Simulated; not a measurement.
## MgH2 (Pbcn): H_i (6-fold void), q = −1

Wanted: the geometry of H_i (6-fold void) at charge −1 in MgH2 (Pbcn), and the states that it brings. We take a cell of 96 host atoms with 1 H put in.

Main program and level: unnamed code; plane-wave PAW DFT, r2SCAN; relaxation and single points of a defect supercell at fixed charge in a uniform background.

## Step 1: Starting point

The cell holds 97 atoms: 32 Mg and 65 H. Cell: a = 8.956 Å, b = 10.803 Å, c = 9.804 Å, α = 90.0°, β = 90.0°, γ = 90.0°. It derives from MgH2 (space group Pbcn). Nearest the centre at fractional (0.000, 0.437, 0.375): H97 at 0.00 Å, H6 at 1.94 Å, H55 at 1.94 Å, H81 at 1.95 Å, H36 at 1.95 Å, H20 at 2.03 Å, H53 at 2.03 Å, Mg49 at 2.25 Å. The cell carries charge −1.

Known beforehand: the electronic dielectric constant, (4.21, 4.31, 4.31), and the static one, (11.71, 11.32, 11.39), computed on the host (DFPT, PBEsol).

The cell's shortest repeat is 9.0 Å.

## Step 2: Relaxation, r2SCAN

Random displacements of about 0.05 Å break the site symmetry at the start, so that the relaxation can reach a distorted minimum if there is one. Forces are taken at the zone centre alone. The cell holds 1 electron more than the neutral one, with a uniform background that keeps it neutral on the whole.

The input, qm1.relax/input.yaml:

```yaml
crystal:
  lattice:
    - [4.47819636, 0.0, 0.0]
    - [0.0, 5.4013991, 0.0]
    - [0.0, 0.0, 4.90197394]
  atoms:
    - { symbol: Mg, position: [0.5, 0.83404754, 0.75] }
    - { symbol: Mg, position: [0.0, 0.66595246, 0.25] }
    - { symbol: Mg, position: [0.5, 0.16595246, 0.25] }
    - { symbol: Mg, position: [0.0, 0.33404754, 0.75] }
    - { symbol: H, position: [0.72799435, 0.89007645, 0.41977798] }
    - { symbol: H, position: [0.22799435, 0.60992355, 0.58022202] }
    - { symbol: H, position: [0.77200565, 0.60992355, 0.91977798] }
    - { symbol: H, position: [0.27200565, 0.89007645, 0.08022202] }
    - { symbol: H, position: [0.72799435, 0.10992355, 0.91977798] }
    - { symbol: H, position: [0.22799435, 0.39007645, 0.08022202] }
    - { symbol: H, position: [0.77200565, 0.39007645, 0.41977798] }
    - { symbol: H, position: [0.27200565, 0.10992355, 0.58022202] }
  supercell: [2, 2, 2]
  defects: [{ interstitial: { symbol: H, position: [0.0, 0.43716, 0.375] } }]
total_charge: -1
basis:
  ecutwfc: 500
  xc_grid: 2
hamiltonian:
  xc: r2scan
kpoints:
  mp_grid: { grid: [1, 1, 1] }
scf:
  occupations: { method: fixed }
  max_iter: 60
output:
  forces: true
  charged_corrections:
    epsilon: [4.21, 4.31, 4.31]
    static_epsilon: [11.71, 11.32, 11.39]
relax:
  f_tol: 0.02
  max_steps: 80
  random_displacement: { amplitude: 0.05, seed: 5550 }
checkpoint:
  write: "../qm1.relax.run"
  compress: false
  write_wavefunctions: true
  write_every: 100000
```

Run with:

```sh
dft run input.yaml --threads 4 --pin off --max-ram 6594MiB --backend cpu --events-out ev --progress --plain --runs-dir out
```

Numbers of over 12 decimals in the logs are rounded to 6 here.

The log of the run:

```text
[... repeated set-up lines and file paths are left out, and long positions are rounded to six places ...]
Engine: dft, aarch64-unknown-linux-gnu
Pseudopotentials: kind: paw
Pseudopotential: Mg, paw, valence charge 10, recommended cutoff 500 eV (meta_gga), Mg.paw
Pseudopotential: H, paw, valence charge 1, recommended cutoff 500 eV (meta_gga), H.paw
Functional definition: r2SCAN
  parameter k0 = 0.174
  parameter k1 = 0.065
  parameter a1 = 4.9479
  exchange = r2scan_x(k0 = k0, k1 = k1, a1 = a1)
  correlation = r2scan_c
Crystal: 97 atoms, lattice volume = 948.572 Å³
Basis set: ecut = 500 eV, 24133 PW (Γ), exchange–correlation on 144×160×144 points (8 copies of the dense FFT grid, shifted against one another)
Bands: 290, of which v1, the nominal top of the filled ones, is band 193 counted from 1 (192 counted from 0)
Symmetry: 1 space group operations
k-points: 1
Non-local potential: Mg, projectors of the file, l = 0: 3, l = 1: 2, l = 2: 1
Non-local potential: H, projectors of the file, l = 0: 2, l = 1: 1
PAW form: soft (Blöchl's): semilocal exchange-correlation on the pseudo side does not see the compensation charge
PAW frozen core: Mg, regenerated for the run's functional (the file was generated under x = pbe(κ = 0.804, μ = 0.219515), c = pbe(β = 0.066725))
PAW one-centre angular grid: Mg, 302 points (default); XC on 224 Gauss nodes
PAW one-centre angular grid: H, 302 points (default); XC on 160 Gauss nodes
Initial density: superposition of atomic densities (neutral atoms scaled as one to the charged cell's electrons: chi_scale 0, normalization atom), corrected by the library's trained network
Initial wavefunctions: pseudopotential atomic-orbital guess
Functional: x = r2scan, c = r2scan; τ floored in thin density (d = 2e-4 eV/Å³)
SCF iter   1: F=—  HF=-62697.211228 eV  |F-HF|=—  |Δ(HF+E_count)|=         —  Δρ=1.03e-2  dr2=2.31e0  dr2_τ=1.72e-1  ethr=1.77e-3  ⟨swp⟩=5.0  Hψ=812  notcnv=0  defer=93
preconditioner: auto → Resta (q_TF=auto, 2.349 Å⁻¹)  ε∞=2.3  [insulator: Δε(μ)=2.323 eV  Ē_g=11.903 eV  n_scr=208 (ndim 8)  ℏωp=13.7 eV  f_vac=0.000  ε∞_Penn≈2.3]
SCF iter   2: F=—  HF=-62697.419423 eV  |F-HF|=—  |Δ(HF+E_count)|=   2.08e-1  Δρ=4.80e-3  dr2=3.42e-1  dr2_τ=1.32e-3  ethr=5.98e-4  ⟨swp⟩=2.0  Hψ=359  notcnv=0  defer=91
SCF iter   3: F=—  HF=-62697.381286 eV  |F-HF|=—  |Δ(HF+E_count)|=   3.81e-2  Δρ=1.70e-3  dr2=3.40e-2  dr2_τ=4.67e-4  ethr=8.87e-5  ⟨swp⟩=3.0  Hψ=342  notcnv=0  defer=95
SCF iter   4: F=—  HF=-62697.383853 eV  |F-HF|=—  |Δ(HF+E_count)|=   2.57e-3  Δρ=6.56e-4  dr2=9.13e-3  dr2_τ=2.96e-5  ethr=8.80e-6  ⟨swp⟩=3.0  Hψ=269  notcnv=0  defer=95
SCF iter   5: F=—  HF=-62697.382419 eV  |F-HF|=—  |Δ(HF+E_count)|=   1.43e-3  Δρ=1.31e-4  dr2=2.97e-4  dr2_τ=1.37e-6  ethr=2.37e-6  ⟨swp⟩=2.0  Hψ=306  notcnv=0  defer=95
SCF iter   6: F=—  HF=-62697.382415 eV  |F-HF|=—  |Δ(HF+E_count)|=   3.12e-6  Δρ=2.80e-5  dr2=1.44e-5  dr2_τ=1.32e-7  ethr=7.70e-8  ⟨swp⟩=3.0  Hψ=265  notcnv=0  defer=95
SCF iter   7: F=-62697.382416 eV  HF=-62697.382416 eV  |F-HF|=1.29e-7  |Δ(HF+E_count)|=   4.28e-7  Δρ=3.83e-6  dr2=1.53e-7  dr2_τ=3.06e-9  ethr=2.59e-9  ⟨swp⟩=4.0  Hψ=714  notcnv=0
SCF 1 converged in 7 iterations: F = -62697.382416 eV  dr2 = 1.53e-7
  greatest PAW one-centre occupation: 1.000 electrons in one spin orbital (limit 2), on the Mg atom at site 39 (counted from 0), in its partial waves of l = 0
relax step   1: F+E_penalty+E_count = -62697.38241601 eV  Δ(F+E_penalty+E_count) = +0.000e0 eV  max|allowed force component| = 1.257e0 eV/Å  Δτ_max = 0.0000 Å  (7 SCF iters, dr2 threshold 1.00e-5 eV, accepted)
[... the SCF cycles and remarks between the steps are left out from here to the last step ...]
relax step   2: F+E_penalty+E_count = -62698.93453026 eV  Δ(F+E_penalty+E_count) = -1.552e0 eV  max|allowed force component| = 5.018e-1 eV/Å  Δτ_max = 0.1950 Å  (5 SCF iters, dr2 threshold 9.87e-5 eV, accepted)
relax step   3: F+E_penalty+E_count = -62699.31294434 eV  Δ(F+E_penalty+E_count) = -3.784e-1 eV  max|allowed force component| = 3.050e-1 eV/Å  Δτ_max = 0.1949 Å  (5 SCF iters, dr2 threshold 1.57e-5 eV, accepted)
relax step   4: F+E_penalty+E_count = -62699.42905778 eV  Δ(F+E_penalty+E_count) = -1.161e-1 eV  max|allowed force component| = 9.791e-2 eV/Å  Δτ_max = 0.2000 Å  (5 SCF iters, dr2 threshold 1.48e-5 eV, accepted)
relax step   5: F+E_penalty+E_count = -62699.47331060 eV  Δ(F+E_penalty+E_count) = -4.425e-2 eV  max|allowed force component| = 5.067e-2 eV/Å  Δτ_max = 0.2000 Å  (6 SCF iters, dr2 threshold 9.88e-7 eV, accepted)
relax step   6: F+E_penalty+E_count = -62699.50003344 eV  Δ(F+E_penalty+E_count) = -2.672e-2 eV  max|allowed force component| = 7.491e-2 eV/Å  Δτ_max = 0.1955 Å  (7 SCF iters, accepted)
relax step   7: F+E_penalty+E_count = -62699.52613103 eV  Δ(F+E_penalty+E_count) = -2.610e-2 eV  max|allowed force component| = 6.301e-2 eV/Å  Δτ_max = 0.2000 Å  (6 SCF iters, dr2 threshold 1.50e-6 eV, accepted)
relax step   8: F+E_penalty+E_count = -62699.53298890 eV  Δ(F+E_penalty+E_count) = -6.858e-3 eV  max|allowed force component| = 2.941e-2 eV/Å  Δτ_max = 0.2000 Å  (5 SCF iters, dr2 threshold 2.81e-6 eV, accepted)
relax step   9: F+E_penalty+E_count = -62699.52379846 eV  Δ(F+E_penalty+E_count) = +9.190e-3 eV  max|allowed force component| = 1.356e-1 eV/Å  Δτ_max = 0.1943 Å  (6 SCF iters, rejected (line search))
relax step  10: F+E_penalty+E_count = -62699.53628945 eV  Δ(F+E_penalty+E_count) = -3.301e-3 eV  max|allowed force component| = 1.013e-2 eV/Å  Δτ_max = 0.0972 Å  (6 SCF iters, accepted)
relax step  11: F+E_penalty+E_count = -62699.53873261 eV  Δ(F+E_penalty+E_count) = -2.443e-3 eV  max|allowed force component| = 3.343e-2 eV/Å  Δτ_max = 0.0983 Å  (6 SCF iters, accepted)
relax step  12: F+E_penalty+E_count = -62699.54327723 eV  Δ(F+E_penalty+E_count) = -4.545e-3 eV  max|allowed force component| = 6.534e-2 eV/Å  Δτ_max = 0.1473 Å  (6 SCF iters, accepted)
relax step  13: F+E_penalty+E_count = -62699.54290080 eV  Δ(F+E_penalty+E_count) = +3.764e-4 eV  max|allowed force component| = 1.639e-1 eV/Å  Δτ_max = 0.1976 Å  (5 SCF iters, dr2 threshold 4.27e-6 eV, rejected (line search))
relax step  14: F+E_penalty+E_count = -62699.55225857 eV  Δ(F+E_penalty+E_count) = -8.981e-3 eV  max|allowed force component| = 3.653e-2 eV/Å  Δτ_max = 0.0988 Å  (6 SCF iters, accepted)
relax step  15: F+E_penalty+E_count = -62699.55674642 eV  Δ(F+E_penalty+E_count) = -4.488e-3 eV  max|allowed force component| = 2.021e-2 eV/Å  Δτ_max = 0.0967 Å  (5 SCF iters, dr2 threshold 4.17e-7 eV, accepted)
relax step  16: F+E_penalty+E_count = -62699.55476856 eV  Δ(F+E_penalty+E_count) = +1.978e-3 eV  max|allowed force component| = 7.641e-2 eV/Å  Δτ_max = 0.0552 Å  (6 SCF iters, rejected (line search))
relax step  17: F+E_penalty+E_count = -62699.55791439 eV  Δ(F+E_penalty+E_count) = -1.168e-3 eV  max|allowed force component| = 3.190e-3 eV/Å  Δτ_max = 0.0276 Å  (5 SCF iters, accepted)
SCF iter   1: F=—  HF=-62699.556437 eV  |F-HF|=—  |Δ(HF+E_count)|=         —  Δρ=5.33e-4  dr2=1.90e-3  dr2_τ=1.07e-3  ethr=3.43e-6  ⟨swp⟩=5.0  Hψ=555  notcnv=0  defer=95
SCF iter   2: F=—  HF=-62699.557683 eV  |F-HF|=—  |Δ(HF+E_count)|=   1.25e-3  Δρ=3.02e-4  dr2=6.58e-4  dr2_τ=4.60e-6  ethr=4.92e-7  ⟨swp⟩=2.0  Hψ=492  notcnv=0  defer=95
SCF iter   3: F=—  HF=-62699.557618 eV  |F-HF|=—  |Δ(HF+E_count)|=   6.45e-5  Δρ=2.10e-5  dr2=2.30e-6  dr2_τ=2.27e-7  ethr=1.70e-7  ⟨swp⟩=2.0  Hψ=265  notcnv=0  defer=89
SCF iter   4: F=—  HF=-62699.557953 eV  |F-HF|=—  |Δ(HF+E_count)|=   3.34e-4  Δρ=7.29e-6  dr2=3.87e-7  dr2_τ=1.15e-8  ethr=2.59e-11  ⟨swp⟩=5.0  Hψ=861  notcnv=0
SCF iter   5: F=-62699.557953 eV  HF=-62699.557953 eV  |F-HF|=2.89e-8  |Δ(HF+E_count)|=   5.24e-7  Δρ=1.97e-6  dr2=2.92e-8  dr2_τ=9.63e-10  ethr=2.59e-11  ⟨swp⟩=4.0  Hψ=680  notcnv=0
SCF 18 converged in 5 iterations: F = -62699.557953 eV  dr2 = 2.92e-8
relax step  18: F+E_penalty+E_count = -62699.55795308 eV  Δ(F+E_penalty+E_count) = -3.869e-5 eV  max|allowed force component| = 7.847e-3 eV/Å  Δτ_max = 0.0210 Å  (5 SCF iters, accepted)
NSCF: frozen V_eff on 1 k-points
the band table was solved once a step of the walk had ended and its energy, with any forces and stress, was formed, with the checks that follow a solve (1321 applications of the Hamiltonian). They found nothing against the state; [...]
iter 1 solved again at ethr=7.58e-12 eV; its pass at ethr=3.10e-3 eV (dr2=2.92e-8 eV) is discarded
SCF iter   1: F=—  HF=-62699.557953 eV  |F-HF|=—  |Δ(HF+E_count)|=         —  Δρ=1.97e-6  dr2=2.92e-8  dr2_τ=9.64e-10  ethr=7.58e-12  ⟨swp⟩=1.0  Hψ=807  notcnv=0
SCF iter   2: F=-62699.557953 eV  HF=-62699.557953 eV  |F-HF|=1.28e-8  |Δ(HF+E_count)|=   2.08e-8  Δρ=1.18e-6  dr2=1.13e-8  dr2_τ=2.44e-10  ethr=7.57e-12  ⟨swp⟩=3.0  Hψ=488  notcnv=0
SCF 19 converged in 2 iterations: F = -62699.557953 eV  dr2 = 1.13e-8
NSCF: frozen V_eff on 1 k-points
the band table was solved once a step of the walk had ended and its energy, with any forces and stress, was formed, with the checks that follow a solve (863 applications of the Hamiltonian). They found nothing against the state; [...]
SCF converged after 2 iterations
Free energy (F): -62699.557953 eV
Harris-Foulkes:  -62699.557953 eV  (|F-HF|=1.28e-8)
Internal energy: -62699.557953 eV  (E = F + TS)
E sigma→0 (E₀):  -62699.557953 eV
Fermi energy:    2.879042 eV
--- Per-component energies (eV) ---
  E_band       = -12421.825297
  E_kinetic    = 3362.817916
  E_local      = -54702.306804  (includes V_loc(G=0)·N_el)
  E_nonlocal   = 3151.474079
  E_hartree    = 19602.410021
  E_xc         = -1496.464669
  E_vxc        = -2124.507339  (∫ρ·V_xc dr)
  E_paw        = -9513.625624  (= ΣΔE_a)
  E_vpaw       = -1428.994199  (= ΣTr[D̂ρ^β])
  E_aug_tail   = -0.030091  (compensation charges beyond the density's cutoff)
  E_vtau       = 114.901072  (kinetic-family band-sum trace: ∫τ·v_τ [+ j·A + Jᵃ·Aᵃ] dr)
  E_ewald      = -23102.994120
  E_core_change = -0.838661  (= ΣΔE_core)
  E_smearing   = -0.000000  (= −TS)
  E_closure    = -0.000000  (closes the sum)
  E_deformation_potential = -10.345439  (in the stress; not in F)
  Σ components = -62699.557953   (vs F -62699.557953, Δ=0.00e0)
--- Forces (eV/Å), atoms counted from 1 ---
  atom   1  Mg     0.00260217     0.00142989     0.00191404
  atom   2  Mg     0.00075598    -0.00108035     0.00006453
  [... 3 atoms left out ...]
  atom   6  H      0.00053870    -0.00060214    -0.00092941
  [... 13 atoms left out ...]
  atom  20  H     -0.00552544     0.00154441    -0.00574756
  [... 7 atoms left out ...]
  atom  28  Mg     0.00066099     0.00026281    -0.00143862
  [... 7 atoms left out ...]
  atom  36  H     -0.00136325     0.00087615     0.00107132
  [... 12 atoms left out ...]
  atom  49  Mg    -0.00193381    -0.00040067    -0.00059054
  [... 3 atoms left out ...]
  atom  53  H     -0.00057951     0.00066358    -0.00073071
  [... 1 atom left out ...]
  atom  55  H      0.00154072     0.00062374     0.00304160
  [... 25 atoms left out ...]
  atom  81  H      0.00128267     0.00055730     0.00081709
  [... 15 atoms left out ...]
  atom  97  H     -0.00306281    -0.00784286     0.00014677
  max |Σ_I F_I| component: 2.35e-3 eV/Å
--- Charged-cell corrections in eV (Makov–Payne, q = -1.000 e, ε = [11.710, 11.320, 11.390]) ---
  F (periodic)     = -62699.557953  (uncorrected; the corrections below are reported, never added to it)
  E_corr1          = +0.179287  (monopole, q²α_M/2ε̄L, of the cell on which ε is isotropic)
  F Makov-Payne    = -62699.378666  (F + E_corr1; no measured alignment; for a localised charge, not one spread in a band: unchecked)
  no potential alignment in this run, which stands beside a crystal: run the host's input off dft write-host-input, and read the two finished runs by dft place-levels (neither reads a slab, a wire or a sheet, whose cell leaves a vacuum)
--- Band table (eV) ---
  k-point 0: bands = ["-74.5887", "-74.5687", "-74.5653", "-74.5612", [... 282 left out ...] "14.1501", "14.2308", "14.3083", "14.3438"]
--- Relaxed structure (18 steps of the walk, 15 accepted, 0 SCFs on fresh bases) ---
  F+E_penalty+E_count = -62699.55795308 eV   max|allowed force component| = 7.847e-3 eV/Å
  atoms:
    - { symbol: Mg, position: [0.240302, 0.417719, 0.382283] }
    - { symbol: Mg, position: [-0.001348, 0.332724, 0.122277] }
    [... 3 atoms left out ...]
    - { symbol: H, position: [0.110789, 0.305161, 0.289256] }
    [... 13 atoms left out ...]
    - { symbol: H, position: [0.244237, 0.389740, 0.600342] }
    [... 7 atoms left out ...]
    - { symbol: Mg, position: [0.003241, 0.651961, 0.383154] }
    [... 7 atoms left out ...]
    - { symbol: H, position: [0.137727, 0.555946, 0.279738] }
    [... 12 atoms left out ...]
    - { symbol: Mg, position: [0.743206, 0.415820, 0.376768] }
    [... 3 atoms left out ...]
    - { symbol: H, position: [0.861100, 0.442911, 0.210190] }
    [... 1 atom left out ...]
    - { symbol: H, position: [0.882659, 0.305297, 0.459678] }
    [... 25 atoms left out ...]
    - { symbol: H, position: [0.832786, 0.566066, 0.449222] }
    [... 15 atoms left out ...]
    - { symbol: H, position: [0.070065, 0.487033, 0.494583] }
```

Run time: 2.4 min. Hardware: 4 threads of Arm Neoverse V2, shared host; peak memory 1.5 GiB; 9.3 min of CPU time.

Step by step:

| step | energy less that of the first step (eV) | largest force component (eV/Å) |
| --- | --- | --- |
| 1 | 0.0000 | 1.2567 |
| 2 | -1.5521 | 0.5018 |
| 3 | -1.9305 | 0.3050 |
| 4 | -2.0466 | 0.0979 |
| 5 | -2.0909 | 0.0507 |
| 6 | -2.1176 | 0.0749 |
| 7 | -2.1437 | 0.0630 |
| 8 | -2.1506 | 0.0294 |
| 9 | -2.1414 | 0.1356 |
| 10 | -2.1539 | 0.0101 |
| 11 | -2.1563 | 0.0334 |
| 12 | -2.1609 | 0.0653 |
| 13 | -2.1605 | 0.1639 |
| 14 | -2.1698 | 0.0365 |
| 15 | -2.1743 | 0.0202 |
| 16 | -2.1724 | 0.0764 |
| 17 | -2.1755 | 0.0032 |
| 18 | -2.1755 | 0.0078 |

Relaxation steps 9, 13, 16 were tried and not accepted.

The atoms that moved most (Å, from the sites as typed, ahead of the random displacement, the mean shift of all atoms taken out):

| atom | dx | dy | dz | length |
| --- | --- | --- | --- | --- |
| H97 | 0.626 | 0.541 | 1.171 | 1.433 |
| H20 | 0.968 | -0.596 | 0.589 | 1.280 |
| H17 | 0.355 | 0.289 | 0.336 | 0.568 |
| H81 | -0.281 | 0.122 | -0.106 | 0.324 |
| Mg62 | -0.244 | 0.099 | -0.039 | 0.266 |
| Mg14 | 0.163 | 0.140 | -0.070 | 0.227 |
| H7 | 0.083 | 0.017 | -0.198 | 0.215 |
| Mg28 | 0.028 | -0.161 | 0.078 | 0.181 |

The largest force component ends at 0.0078 eV/Å, within the tolerance of 0.02 eV/Å. The energy fell by 2.18 eV, counted from the randomly displaced start.

Neighbours of H97 at the end:

| atom | distance (Å) |
| --- | --- |
| Mg14 | 2.001 |
| Mg1 | 2.024 |
| H20 | 2.148 |
| Mg28 | 2.174 |
| Mg39 | 2.249 |
| H36 | 2.315 |
| H81 | 2.333 |
| H46 | 2.414 |

(Part 1 of 2 ends here.)

[Logs are printed without paths, hosts, clocks, repeated set-up lines and the standing remarks that a program may print on its own settings, such as how far it seeks lower states.]

[Hosts, paths, dates, database ids (printed as entryN), source tags and the programs' standing remarks are cut or masked in the printed files.]

[A defect's name tells the site on which it was built; relaxed atoms can leave that site.]

[For some hosts the program warned that the k-mesh of the response run may be too coarse for force constants and the static dielectric constant; such warnings are not shown here.]
